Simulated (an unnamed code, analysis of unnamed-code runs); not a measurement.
**Migration in Be2C (Fm-3m): V_Be hop (3.1 Å), charge −1**

Wanted: path and barrier of a jump of Be in Be2C (Fm-3m) at charge −1. The case: V_Be hop (3.1 Å), in a cell of 48 host atoms with 1 Be taken out.

Program: the unnamed code. Level of theory: plane-wave PAW DFT, PBE; nudged elastic band between two relaxed defect structures at fixed charge in a uniform background. Results are calculated unless marked as measured.

## (1) Set-up

The cell holds 47 atoms: 31 Be and 16 C. Its edges and angles: a = 7.497 Å, b = 7.497 Å, c = 7.497 Å, α = 109.5°, β = 109.5°, γ = 109.5°. It derives from Be2C (space group Fm-3m). Nearest the centre at fractional (0.125, 0.375, 0.250): C38 at 1.08 Å, Be2 at 1.53 Å, Be21 at 1.53 Å, Be18 at 1.53 Å, C45 at 2.42 Å, C37 at 2.42 Å, C34 at 2.42 Å, C32 at 2.42 Å. The cell carries charge −1.

The cell's shortest repeat is 7.5 Å.

## (2) Relaxation of the start point, charge −1

A barrier is counted from a minimum, so both ends are relaxed first. Small random displacements break the symmetry of the ideal sites, so that the defect can distort if it gains by it. The charge of −1 is set by the electron count, and a uniform background keeps the cell neutral. The cell holds an odd number of electrons, so the run is spin-polarised with the moment held at 1 μB.

qm1_M1.start/input.yaml reads:

```yaml
crystal:
  lattice:
    - [-4.32839412, 4.32839412, 4.32839412]
    - [4.32839412, -4.32839412, 4.32839412]
    - [4.32839412, 4.32839412, -4.32839412]
  atoms:
    - { symbol: Be, position: [0.0, 0.0, 0.25] }
    - { symbol: Be, position: [0.0, 0.25, 0.0] }
    - { symbol: Be, position: [0.0, 0.5, 0.75] }
    - { symbol: Be, position: [0.0, 0.75, 0.5] }
    - { symbol: Be, position: [0.25, 0.0, 0.0] }
    - { symbol: Be, position: [0.25, 0.25, 0.75] }
    - { symbol: Be, position: [0.25, 0.75, 0.25] }
    - { symbol: Be, position: [0.5, 0.0, 0.75] }
    - { symbol: Be, position: [0.5, 0.25, 0.5] }
    - { symbol: Be, position: [0.5, 0.5, 0.25] }
    - { symbol: Be, position: [0.5, 0.75, 0.0] }
    - { symbol: Be, position: [0.75, 0.0, 0.5] }
    - { symbol: Be, position: [0.75, 0.25, 0.25] }
    - { symbol: Be, position: [0.75, 0.5, 0.0] }
    - { symbol: Be, position: [0.75, 0.75, 0.75] }
    - { symbol: Be, position: [0.0, 0.0, 0.75] }
    - { symbol: Be, position: [0.0, 0.25, 0.5] }
    - { symbol: Be, position: [0.0, 0.5, 0.25] }
    - { symbol: Be, position: [0.0, 0.75, 0.0] }
    - { symbol: Be, position: [0.25, 0.0, 0.5] }
    - { symbol: Be, position: [0.25, 0.25, 0.25] }
    - { symbol: Be, position: [0.25, 0.5, 0.0] }
    - { symbol: Be, position: [0.25, 0.75, 0.75] }
    - { symbol: Be, position: [0.5, 0.0, 0.25] }
    - { symbol: Be, position: [0.5, 0.25, 0.0] }
    - { symbol: Be, position: [0.5, 0.5, 0.75] }
    - { symbol: Be, position: [0.5, 0.75, 0.5] }
    - { symbol: Be, position: [0.75, 0.0, 0.0] }
    - { symbol: Be, position: [0.75, 0.25, 0.75] }
    - { symbol: Be, position: [0.75, 0.5, 0.5] }
    - { symbol: Be, position: [0.75, 0.75, 0.25] }
    - { symbol: C, position: [0.0, 0.0, 0.0] }
    - { symbol: C, position: [0.0, 0.25, 0.75] }
    - { symbol: C, position: [0.0, 0.5, 0.5] }
    - { symbol: C, position: [0.0, 0.75, 0.25] }
    - { symbol: C, position: [0.25, 0.0, 0.75] }
    - { symbol: C, position: [0.25, 0.25, 0.5] }
    - { symbol: C, position: [0.25, 0.5, 0.25] }
    - { symbol: C, position: [0.25, 0.75, 0.0] }
    - { symbol: C, position: [0.5, 0.0, 0.5] }
    - { symbol: C, position: [0.5, 0.25, 0.25] }
    - { symbol: C, position: [0.5, 0.5, 0.0] }
    - { symbol: C, position: [0.5, 0.75, 0.75] }
    - { symbol: C, position: [0.75, 0.0, 0.25] }
    - { symbol: C, position: [0.75, 0.25, 0.0] }
    - { symbol: C, position: [0.75, 0.5, 0.75] }
    - { symbol: C, position: [0.75, 0.75, 0.5] }
total_charge: -1
basis:
  ecutwfc: 420
  xc_grid: 2
hamiltonian:
  xc: pbe
kpoints:
  mp_grid: { grid: [1, 1, 1] }
magnetization:
  spin_polarized: true
  initial_magnetization: 1
  spin_locking: { lock_magnetization: hard }
scf:
  occupations: { method: fixed }
  max_iter: 80
output:
  forces: true
relax:
  f_tol: 0.015
  max_steps: 70
  random_displacement: { amplitude: 0.03, seed: 2433 }
```

On the command line:

```console
$ dft run input.yaml --threads 4 --pin off --max-ram 7536MiB --backend cpu --events-out ev --progress --plain --runs-dir out
```

Numbers of over 12 decimals in the logs are rounded to 6 here.

The log of the run:

```text
[... repeated set-up lines and file paths are left out, and long positions are rounded to six places ...]
The last accepted step is kept in <dir> (removed where the run ends without a failure and the disk answers)
Engine: dft, aarch64-unknown-linux-gnu
Pseudopotentials: kind: paw
Pseudopotential: Be, paw, valence charge 2, recommended cutoff 420 eV (normal), Be.paw
Pseudopotential: C, paw, valence charge 4, recommended cutoff 420 eV (normal), C.paw
Functional definition: PBE
  parameter kappa = 0.804
  parameter beta = 0.066725
  exchange = pbe_x(kappa = kappa, mu = beta*pi^2/3)
  correlation = pbe_c(beta = beta)
Crystal: 47 atoms, lattice volume = 324.370 Å³
Basis set: ecut = 420 eV, 6363 PW (Γ), exchange–correlation on 108×108×108 points (8 copies of the dense FFT grid, shifted against one another)
Bands: 111, of which v1, the nominal top of the filled ones, is band 64 counted from 1 (63 counted from 0)
Symmetry: 1 space group operations
k-points: 1
Non-local potential: Be, projectors of the file, l = 0: 2, l = 1: 2, l = 2: 1
Non-local potential: C, projectors of the file, l = 0: 2, l = 1: 2, l = 2: 1
PAW form: soft (Blöchl's): semilocal exchange-correlation on the pseudo side does not see the compensation charge
PAW one-centre angular grid: Be, 110 points (default); XC on 64 Gauss nodes
PAW one-centre angular grid: C, 110 points (default); XC on 64 Gauss nodes
Initial density: superposition of atomic densities (chi_scale 0.1, normalization cell, long waves kept (reshape's long-wave potential 0.03 eV rms))
Starting moments: Σ|m| = 1 μB on 47 of 47 sites
Initial wavefunctions: pseudopotential atomic-orbital guess
Functional: x = pbe(κ = 0.804, μ = 0.219515), c = pbe(β = 0.066725)
SCF iter   1: F=—  HF=-6899.074510 eV  |F-HF|=—  |Δ(HF+E_count)|=         —  Δρ=5.15e-2 (↑5.15e-2 ↓4.84e-2)  dr2=4.25e1  dr2_m=4.40e-2  M=1.000 μB ∫|m|=1.002 μB  β_m=0.30  ethr=3.10e-3  ⟨swp⟩=4.0  Hψ=856  notcnv=0  defer=88
preconditioner: auto → Resta (q_TF=auto, 2.334 Å⁻¹)  ε∞=3.8  [insulator: Δε(μ)=0.056 eV  Ē_g=13.924 eV  n_scr=78 (ndim 8)  ℏωp=23.2 eV  f_vac=0.000  ε∞_Penn≈3.8]
spin=Collinear: Resta preconditioning applied to the charge; magnetization (m = ρ↑ − ρ↓) channel mixes plain (no charge-response kernel on spin).
SCF iter   2: F=—  HF=-6889.992699 eV  |F-HF|=—  |Δ(HF+E_count)|=    9.08e0  Δρ=2.92e-2 (↑2.92e-2 ↓2.72e-2)  dr2=1.38e1  dr2_m=2.14e-2  M=1.000 μB ∫|m|=1.019 μB  β_m=0.49  ethr=3.10e-3  ⟨swp⟩=2.0  Hψ=349  notcnv=0  defer=88
SCF iter   3: F=—  HF=-6885.990098 eV  |F-HF|=—  |Δ(HF+E_count)|=    4.00e0  Δρ=8.15e-3 (↑8.02e-3 ↓8.15e-3)  dr2=7.25e-1  dr2_m=2.42e-3  M=1.000 μB ∫|m|=1.098 μB  β_m=0.75  ethr=3.10e-3  ⟨swp⟩=2.0  Hψ=269  notcnv=0  defer=88
SCF iter   4: F=—  HF=-6885.928118 eV  |F-HF|=—  |Δ(HF+E_count)|=   6.20e-2  Δρ=1.10e-3 (↑9.81e-4 ↓1.10e-3)  dr2=1.38e-2  dr2_m=6.29e-5  M=1.000 μB ∫|m|=1.167 μB  β_m=0.80  ethr=5.71e-4  ⟨swp⟩=2.0  Hψ=243  notcnv=0  defer=90
SCF iter   5: F=—  HF=-6885.931321 eV  |F-HF|=—  |Δ(HF+E_count)|=   3.20e-3  Δρ=3.32e-4 (↑3.07e-4 ↓3.32e-4)  dr2=1.40e-3  dr2_m=6.95e-6  M=1.000 μB ∫|m|=1.178 μB  β_m=0.81  ethr=1.09e-5  ⟨swp⟩=2.0  Hψ=246  notcnv=0  defer=91
SCF iter   6: F=—  HF=-6885.931701 eV  |F-HF|=—  |Δ(HF+E_count)|=   3.80e-4  Δρ=1.63e-4 (↑1.14e-4 ↓1.63e-4)  dr2=2.31e-4  dr2_m=8.22e-6  M=1.000 μB ∫|m|=1.181 μB  β_m=0.79  ethr=1.11e-6  ⟨swp⟩=2.0  Hψ=287  notcnv=0  defer=91
SCF iter   7: F=—  HF=-6885.931741 eV  |F-HF|=—  |Δ(HF+E_count)|=   3.98e-5  Δρ=3.77e-5 (↑3.47e-5 ↓3.77e-5)  dr2=1.52e-5  dr2_m=1.54e-7  M=1.000 μB ∫|m|=1.182 μB  β_m=0.78  ethr=1.82e-7  ⟨swp⟩=2.0  Hψ=240  notcnv=0  defer=91
SCF iter   8: F=—  HF=-6885.931747 eV  |F-HF|=—  |Δ(HF+E_count)|=   6.11e-6  Δρ=3.14e-5 (↑1.14e-5 ↓3.14e-5)  dr2=5.01e-6  dr2_m=6.10e-7  M=1.000 μB ∫|m|=1.182 μB  β_m=0.71  ethr=4.43e-9  ⟨swp⟩=4.0  Hψ=520  notcnv=0
SCF iter   9: F=—  HF=-6885.931747 eV  |F-HF|=—  |Δ(HF+E_count)|=   1.41e-7  Δρ=1.37e-5 (↑3.70e-6 ↓1.37e-5)  dr2=6.66e-7  dr2_m=1.45e-7  M=1.000 μB ∫|m|=1.182 μB  β_m=0.86  ethr=3.95e-9  ⟨swp⟩=3.0  Hψ=435  notcnv=0
SCF iter  10: F=—  HF=-6885.931747 eV  |F-HF|=—  |Δ(HF+E_count)|=   1.50e-7  Δρ=8.05e-6 (↑1.42e-6 ↓8.05e-6)  dr2=2.44e-7  dr2_m=4.94e-8  M=1.000 μB ∫|m|=1.182 μB  β_m=0.93  ethr=5.24e-10  ⟨swp⟩=3.0  Hψ=380  notcnv=0
SCF iter  11: F=-6885.931747 eV  HF=-6885.931747 eV  |F-HF|=2.58e-8  |Δ(HF+E_count)|=   1.01e-8  Δρ=3.53e-6 (↑8.49e-7 ↓3.53e-6)  dr2=4.86e-8  dr2_m=9.78e-9  M=1.000 μB ∫|m|=1.182 μB  ethr=1.92e-10  ⟨swp⟩=2.5  Hψ=363  notcnv=0
SCF 1 converged in 11 iterations: F = -6885.931747 eV  dr2 = 4.86e-8
  greatest PAW one-centre occupation: 0.623 electrons in one spin orbital (limit 2), on the C atom at site 37 (counted from 0), in its partial waves of l = 0
relax step   1: F+E_penalty+E_count = -6885.93174720 eV  Δ(F+E_penalty+E_count) = +0.000e0 eV  max|allowed force component| = 1.820e0 eV/Å  Δτ_max = 0.0000 Å  (11 SCF iters, dr2 threshold 5.63e-6 eV, accepted)
[... the SCF cycles and remarks between the steps are left out from here to the last step ...]
relax step   2: F+E_penalty+E_count = -6887.09839534 eV  Δ(F+E_penalty+E_count) = -1.167e0 eV  max|allowed force component| = 7.920e-1 eV/Å  Δτ_max = 0.1084 Å  (7 SCF iters, dr2 threshold 1.00e-4 eV, accepted)
relax step   3: F+E_penalty+E_count = -6886.71969020 eV  Δ(F+E_penalty+E_count) = +3.787e-1 eV  max|allowed force component| = 9.259e-1 eV/Å  Δτ_max = 0.2000 Å  (6 SCF iters, dr2 threshold 3.92e-5 eV, rejected (line search))
relax step   4: F+E_penalty+E_count = -6887.40575995 eV  Δ(F+E_penalty+E_count) = -3.074e-1 eV  max|allowed force component| = 1.015e-1 eV/Å  Δτ_max = 0.0922 Å  (9 SCF iters, accepted)
relax step   5: F+E_penalty+E_count = -6887.41034733 eV  Δ(F+E_penalty+E_count) = -4.587e-3 eV  max|allowed force component| = 4.775e-2 eV/Å  Δτ_max = 0.0091 Å  (7 SCF iters, dr2 threshold 6.43e-7 eV, accepted)
relax step   6: F+E_penalty+E_count = -6887.36394035 eV  Δ(F+E_penalty+E_count) = +4.641e-2 eV  max|allowed force component| = 2.468e-1 eV/Å  Δτ_max = 0.0473 Å  (10 SCF iters, rejected (line search))
relax step   7: F+E_penalty+E_count = -6887.41133891 eV  Δ(F+E_penalty+E_count) = -9.916e-4 eV  max|allowed force component| = 1.294e-2 eV/Å  Δτ_max = 0.0087 Å  (8 SCF iters, accepted)
relax step   8: F+E_penalty+E_count = -6887.41139558 eV  Δ(F+E_penalty+E_count) = -5.668e-5 eV  max|allowed force component| = 5.429e-3 eV/Å  Δτ_max = 0.0011 Å  (6 SCF iters, accepted)
SCF iter   1: F=—  HF=-6887.411414 eV  |F-HF|=—  |Δ(HF+E_count)|=         —  Δρ=2.64e-5 (↑2.47e-5 ↓2.64e-5)  dr2=1.40e-5  dr2_m=8.68e-8  M=1.000 μB ∫|m|=1.179 μB  β_m=0.30  ethr=6.14e-8  ⟨swp⟩=2.0  Hψ=381  notcnv=0  defer=87
SCF iter   2: F=—  HF=-6887.411412 eV  |F-HF|=—  |Δ(HF+E_count)|=   2.59e-6  Δρ=1.70e-5 (↑1.54e-5 ↓1.70e-5)  dr2=4.98e-6  dr2_m=5.01e-8  M=1.000 μB ∫|m|=1.179 μB  β_m=0.52  ethr=1.10e-8  ⟨swp⟩=1.0  Hψ=238  notcnv=0  defer=87
iter 3 did not close the SCF: its close was put off for a magnetic moment that had not settled (scf_convergence_deferred on its scf_iter line)
SCF iter   3: F=-6887.411410 eV  HF=-6887.411410 eV  |F-HF|=2.08e-8  |Δ(HF+E_count)|=   1.42e-6  Δρ=3.42e-6 (↑2.52e-6 ↓3.42e-6)  dr2=7.83e-8  dr2_m=5.34e-9  M=1.000 μB ∫|m|=1.179 μB  β_m=0.61  ethr=7.87e-11  ⟨swp⟩=3.0  Hψ=680  notcnv=0
iter 4 did not close the SCF: its close was put off for a magnetic moment that had not settled (scf_convergence_deferred on its scf_iter line)
SCF iter   4: F=-6887.411410 eV  HF=-6887.411410 eV  |F-HF|=1.09e-9  |Δ(HF+E_count)|=   7.04e-9  Δρ=1.14e-6 (↑8.33e-7 ↓1.14e-6)  dr2=8.34e-9  dr2_m=8.30e-10  M=1.000 μB ∫|m|=1.179 μB  β_m=0.74  ethr=6.17e-11  ⟨swp⟩=1.5  Hψ=494  notcnv=0
SCF iter   5: F=-6887.411410 eV  HF=-6887.411410 eV  |F-HF|=6.64e-11  |Δ(HF+E_count)|=  6.84e-10  Δρ=1.98e-7 (↑1.48e-7 ↓1.98e-7)  dr2=1.83e-10  dr2_m=4.09e-11  M=1.000 μB ∫|m|=1.179 μB  ethr=6.56e-12  ⟨swp⟩=1.0  Hψ=476  notcnv=0
SCF 9 converged in 5 iterations: F = -6887.411410 eV  dr2 = 1.83e-10
relax step   9: F+E_penalty+E_count = -6887.41141035 eV  Δ(F+E_penalty+E_count) = -1.476e-5 eV  max|allowed force component| = 1.546e-3 eV/Å  Δτ_max = 0.0004 Å  (5 SCF iters, accepted)
SCF converged after 5 iterations
Magnetization: 1.0000 μB (64.0000 up, 63.0000 down)
Absolute magnetization: 1.1809 μB (∫|ρ↑−ρ↓|, with the PAW one-centre terms)
Spin contamination: 0.0011 ħ² per cell (⟨S²⟩ above its minimum at these occupations)
Per-site moments (μB) at R_I (Å): [(-0.000430251, 0.744870), (-0.000278011, 0.744588), (0.000576407, 0.750521), [... 44 left out ...]
Free energy (F): -6887.411410 eV
Harris-Foulkes:  -6887.411410 eV  (|F-HF|=6.64e-11)
Internal energy: -6887.411410 eV  (E = F + TS)
E sigma→0 (E₀):  -6887.411410 eV
Fermi energy:    9.420442 (↑ 9.413297, ↓ 9.420442) eV
--- Per-component energies (eV) ---
  E_band       = 383.757900
  E_kinetic    = 2164.451731
  E_local      = -1461.526977  (includes V_loc(G=0)·N_el)
  E_nonlocal   = 560.177546
  E_hartree    = 457.932201
  E_xc         = -1415.931750
  E_vxc        = -1643.085787  (∫ρ·V_xc dr)
  E_paw        = -3435.880624  (= ΣΔE_a)
  E_vpaw       = -152.123201  (= ΣTr[D̂ρ^β])
  E_aug_tail   = 0.000117  (compensation charges beyond the density's cutoff)
  E_ewald      = -3756.633656
  E_smearing   = -0.000000  (= −TS)
  E_closure    = -0.000000  (closes the sum)
  E_deformation_potential = -19.199894  (in the stress; not in F)
  Σ components = -6887.411410   (vs F -6887.411410, Δ=0.00e0)
--- Forces (eV/Å), atoms counted from 1 ---
  atom   1  Be    -0.00023790    -0.00066698    -0.00016849
  atom   2  Be    -0.00026343    -0.00010270    -0.00003262
  [... 14 atoms left out ...]
  atom  17  Be    -0.00102072     0.00027978    -0.00011011
  atom  18  Be    -0.00029248     0.00033408    -0.00007327
  [... 2 atoms left out ...]
  atom  21  Be     0.00028723    -0.00001597    -0.00026622
  atom  22  Be    -0.00035705    -0.00003792    -0.00030505
  [... 9 atoms left out ...]
  atom  32  C      0.00073559    -0.00001865    -0.00018979
  [... 1 atom left out ...]
  atom  34  C     -0.00018316     0.00072678     0.00011846
  [... 2 atoms left out ...]
  atom  37  C      0.00093623    -0.00044311     0.00037047
  atom  38  C      0.00012882     0.00077506    -0.00090859
  [... 6 atoms left out ...]
  atom  45  C      0.00026963     0.00118124    -0.00052559
  [... 2 atoms left out ...]
  max |Σ_I F_I| component: 9.35e-6 eV/Å
--- Relaxed structure (9 steps of the walk, 7 accepted, 0 SCFs on fresh bases) ---
  F+E_penalty+E_count = -6887.41141035 eV   max|allowed force component| = 1.546e-3 eV/Å
  atoms:
    - { symbol: Be, position: [0.004938, 0.001906, 0.257094] }
    - { symbol: Be, position: [0.005029, 0.254809, 0.004312] }
    [... 14 atoms left out ...]
    - { symbol: Be, position: [0.019430, 0.269219, 0.498373] }
    - { symbol: Be, position: [0.016070, 0.499674, 0.264825] }
    [... 2 atoms left out ...]
    - { symbol: Be, position: [0.249891, 0.265847, 0.264819] }
    - { symbol: Be, position: [0.249892, 0.499671, -0.005890] }
    [... 9 atoms left out ...]
    - { symbol: C, position: [0.001811, 0.002316, 0.003272] }
    [... 1 atom left out ...]
    - { symbol: C, position: [-0.014147, 0.499664, 0.500390] }
    [... 2 atoms left out ...]
    - { symbol: C, position: [0.249889, 0.235634, 0.500394] }
    - { symbol: C, position: [0.249889, 0.499668, 0.235934] }
    [... 6 atoms left out ...]
    - { symbol: C, position: [0.752543, 0.251588, 0.003270] }
    [... 2 atoms left out ...]
```

Elapsed: 24 s, on 4 threads of Arm Neoverse V1, shared host; peak memory 0.54 GiB.

Relaxation path:

```tsv
step	energy less that of the first step (eV)	largest force component (eV/Å)
1	0.0000	1.8196
2	-1.1666	0.7920
3	-0.7879	0.9259
4	-1.4740	0.1015
5	-1.4786	0.0478
6	-1.4322	0.2468
7	-1.4796	0.0129
8	-1.4796	0.0054
9	-1.4797	0.0015
```

Relaxation steps 3, 6 were tried and not accepted.

The atoms that moved most (Å, from the sites as typed, ahead of the random displacement, the mean shift of all atoms taken out):

```tsv
atom	dx	dy	dz	length
Be23	-0.177	-0.007	0.007	0.177
Be26	-0.007	-0.177	0.007	0.177
Be17	-0.007	-0.007	0.177	0.177
Be27	-0.006	-0.006	-0.134	0.134
Be21	0.134	-0.006	0.006	0.134
Be18	-0.006	0.134	0.006	0.134
C34	0.062	-0.059	-0.062	0.106
C43	0.062	0.062	0.059	0.106
```

Neighbours of Be2 at the end:

```tsv
atom	distance (Å)
C38	1.805
C45	1.882
C32	1.882
C33	1.893
Be21	2.143
Be18	2.143
Be22	2.165
Be28	2.167
Be16	2.190
Be29	2.190
```

Read from the output:

| Item | Value |
| --- | --- |
| free energy | -6887.4114 eV |
| total moment | 1 μB |
| integral of the absolute spin density | 1.181 μB |
| spin contamination | 0.001145 |
| largest move from the ideal geometry of this structure, a common shift of the far atoms taken out | 0.1767 Å |

The relaxation gained 1.480 eV and ended with a largest force component of 0.0015 eV/Å.

## (3) Relaxation of the end point, charge −1

The end point is relaxed in the same cell and settings, so that the two energies compare.

qm1_M1.end/input.yaml reads:

```yaml
crystal:
  lattice:
    - [-4.32839412, 4.32839412, 4.32839412]
    - [4.32839412, -4.32839412, 4.32839412]
    - [4.32839412, 4.32839412, -4.32839412]
  atoms:
    - { symbol: Be, position: [0.0, 0.0, 0.25] }
    - { symbol: Be, position: [0.25, 0.5, 0.5] }
[... 7 atom lines left out ...]
    - { symbol: Be, position: [0.5, 0.5, 0.25] }
[... 7 atom lines left out ...]
    - { symbol: Be, position: [0.0, 0.5, 0.25] }
[... 2 atom lines left out ...]
    - { symbol: Be, position: [0.25, 0.25, 0.25] }
    - { symbol: Be, position: [0.25, 0.5, 0.0] }
[... 4 atom lines left out ...]
    - { symbol: Be, position: [0.5, 0.75, 0.5] }
    - { symbol: Be, position: [0.75, 0.0, 0.0] }
[... 3 atom lines left out ...]
    - { symbol: C, position: [0.0, 0.0, 0.0] }
[... 1 atom line left out ...]
    - { symbol: C, position: [0.0, 0.5, 0.5] }
[... 2 atom lines left out ...]
    - { symbol: C, position: [0.25, 0.25, 0.5] }
    - { symbol: C, position: [0.25, 0.5, 0.25] }
[... 6 atom lines left out ...]
    - { symbol: C, position: [0.75, 0.25, 0.0] }
[... 1 atom line left out ...]
    - { symbol: C, position: [0.75, 0.75, 0.5] }
total_charge: -1
basis:
  ecutwfc: 420
  xc_grid: 2
hamiltonian:
  xc: pbe
kpoints:
  mp_grid: { grid: [1, 1, 1] }
magnetization:
  spin_polarized: true
  initial_magnetization: 1
  spin_locking: { lock_magnetization: hard }
scf:
  occupations: { method: fixed }
  max_iter: 80
output:
  forces: true
relax:
  f_tol: 0.015
  max_steps: 70
  random_displacement: { amplitude: 0.03, seed: 2433 }
```

The log of the run:

```text
[...]
Crystal: 47 atoms, lattice volume = 324.370 Å³
Basis set: ecut = 420 eV, 6363 PW (Γ), exchange–correlation on 108×108×108 points (8 copies of the dense FFT grid, shifted against one another)
Bands: 111, of which v1, the nominal top of the filled ones, is band 64 counted from 1 (63 counted from 0)
Symmetry: 1 space group operations
k-points: 1
[...]
Starting moments: Σ|m| = 1 μB on 47 of 47 sites
[...]
SCF iter   1: F=—  HF=-6898.921606 eV  |F-HF|=—  |Δ(HF+E_count)|=         —  Δρ=5.14e-2 (↑5.14e-2 ↓4.84e-2)  dr2=4.23e1  dr2_m=4.36e-2  M=1.000 μB ∫|m|=1.002 μB  β_m=0.30  ethr=3.10e-3  ⟨swp⟩=4.0  Hψ=848  notcnv=0  defer=88
[...]
[... 2 atoms left out ...]
  max |Σ_I F_I| component: 1.07e-6 eV/Å
--- Relaxed structure (8 steps of the walk, 6 accepted, 0 SCFs on fresh bases) ---
  F+E_penalty+E_count = -6887.41140008 eV   max|allowed force component| = 3.966e-3 eV/Å
  atoms:
    - { symbol: Be, position: [-0.000103, -0.003159, 0.246587] }
    - { symbol: Be, position: [0.252719, 0.502472, 0.499410] }
    [... 14 atoms left out ...]
    - { symbol: Be, position: [-0.000132, 0.249654, 0.494114] }
    - { symbol: Be, position: [-0.000104, 0.480149, 0.228799] }
    [... 2 atoms left out ...]
    - { symbol: Be, position: [0.230306, 0.249665, 0.228747] }
    - { symbol: Be, position: [0.233660, 0.483447, -0.001366] }
    [... 9 atoms left out ...]
    - { symbol: C, position: [-0.000105, -0.014377, 0.000391] }
    [... 1 atom left out ...]
    - { symbol: C, position: [-0.000113, 0.498656, 0.498109] }
    [... 2 atoms left out ...]
    - { symbol: C, position: [0.248879, 0.249655, 0.498101] }
    - { symbol: C, position: [0.263927, 0.513703, 0.264420] }
    [... 6 atoms left out ...]
    - { symbol: C, position: [0.735865, 0.249660, 0.000384] }
    [... 2 atoms left out ...]
[key lines of the parts left out:]
SCF converged after 6 iterations
Magnetization: 1.0000 μB (64.0000 up, 63.0000 down)
Free energy (F): -6887.411400 eV
Fermi energy:    9.420728 (↑ 9.413479, ↓ 9.420728) eV
```

Elapsed: 20 s, on 4 threads; peak memory 0.54 GiB.

Relaxation path:

```tsv
step	energy less that of the first step (eV)	largest force component (eV/Å)
1	0.0000	2.0961
2	-1.2185	1.0189
3	-1.0205	0.8196
4	-1.5940	0.1993
5	-1.5908	0.1181
6	-1.6057	0.0336
7	-1.6061	0.0113
8	-1.6062	0.0040
```

Relaxation steps 3, 5 were tried and not accepted.

The atoms that moved most (Å, from the sites as typed, ahead of the random displacement, the mean shift of all atoms taken out):

```tsv
atom	dx	dy	dz	length
Be21	-0.007	-0.177	0.007	0.177
Be28	-0.007	-0.008	0.177	0.177
Be18	-0.177	-0.008	0.008	0.177
Be16	0.134	-0.006	0.006	0.135
Be22	-0.006	-0.006	-0.134	0.135
Be29	-0.006	0.134	0.006	0.134
C32	-0.059	0.062	-0.062	0.106
C38	0.062	0.062	0.059	0.106
```

Neighbours of Be2 at the end:

```tsv
atom	distance (Å)
C38	1.820
C43	1.878
C37	1.883
C34	1.883
Be26	2.160
Be23	2.160
Be27	2.161
Be17	2.166
Be21	2.176
Be18	2.176
```

Read from the output:

* free energy: -6887.4114 eV
* total moment: 1 μB
* integral of the absolute spin density: 1.181 μB
* spin contamination: 0.001145
* largest move from the ideal geometry of this structure, a common shift of the far atoms taken out: 0.1899 Å

The relaxation gained 1.606 eV and ended with a largest force component of 0.0040 eV/Å. The end lies within 1 meV of the start.

[end of part 1 of 4]

[Logs are printed without paths, hosts, clocks, repeated set-up lines and the standing remarks that a program may print on its own settings, such as how far it seeks lower states.]

[Hosts, paths, dates, database ids (printed as entryN), source tags and the programs' standing remarks are cut or masked in the printed files.]
